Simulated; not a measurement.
## ZrSe3 (P2_1/m): spin-orbit coupling beyond the local functionals

The structure is monoclinic, space group P2_1/m (No. 11). Conventional cell: a = 5.411 Å, b = 3.749 Å, c = 9.444 Å, α = 90.00°, β = 97.48°, γ = 90.00°. Nearest to Zr lie 8 Se at 2.72 to 2.87 Å. Nearest to Se lie 4 Zr at 2.72 to 2.87 Å. Se has 1 Se at 2.34 Å and 2 Zr at 2.73 Å nearest. Se has 1 Se at 2.34 Å and 2 Zr at 2.74 Å nearest. Farther neighbours and most contacts between anions are not listed.

```xyz
8
Lattice="5.4109 0.0000 0.0000 0.0000 3.7488 0.0000 -1.2294 0.0000 9.3636" Properties=species:S:1:pos:R:3 pbc="T T T"
Zr    0.7356    0.9372    6.1425
Zr    3.4459    2.8116    3.2211
Se    3.4420    0.9372    5.1875
Se    0.7395    2.8116    4.1762
Se    2.2535    0.9372    1.6293
Se    1.9280    2.8116    7.7344
Se    4.5971    0.9372    1.5825
Se   -0.4156    2.8116    7.7812
```

```yaml
method: DFT, HSE06 with spin-orbit coupling, plane waves, PAW (and 1 further level or step)
program: unnamed code
settings_of_one_run: cutoff 420 eV, 2×4×2 k-mesh, smearing width 0.02 eV, default PAW
cost: 2 runs, 3 min in all on 1 × NVIDIA H100 80GB HBM3 (shared by 6 runs) with 3 threads of AMD EPYC 7R13 (Zen 3), shared host (the runs of this entry)
notes: The cell and positions come from the Crystallography Open Database and are kept as given unless a step says otherwise.
hse06: 1.14 eV
hse06_soc: 1.05 eV
```

Spin-orbit coupling changes the gap by −0.09 eV and the least direct gap by −0.12 eV.

[Paths, hosts, dates, memory and timing lines, banners, echoed tables and standing remarks are left out of the program output.]

[Logs are printed without paths, hosts, clocks, repeated set-up lines and the standing remarks that a program may print on its own settings, such as how far it seeks lower states.]

[Runs of the session that timed out or met a known fault of the program may be left out.]

[Cells called generated may have been cut or substituted from an entry of the Crystallography Open Database or the Materials Project.]

[Hosts, paths, dates, database ids (printed as entryN), source tags and the programs' standing remarks are cut or masked in the printed files.]
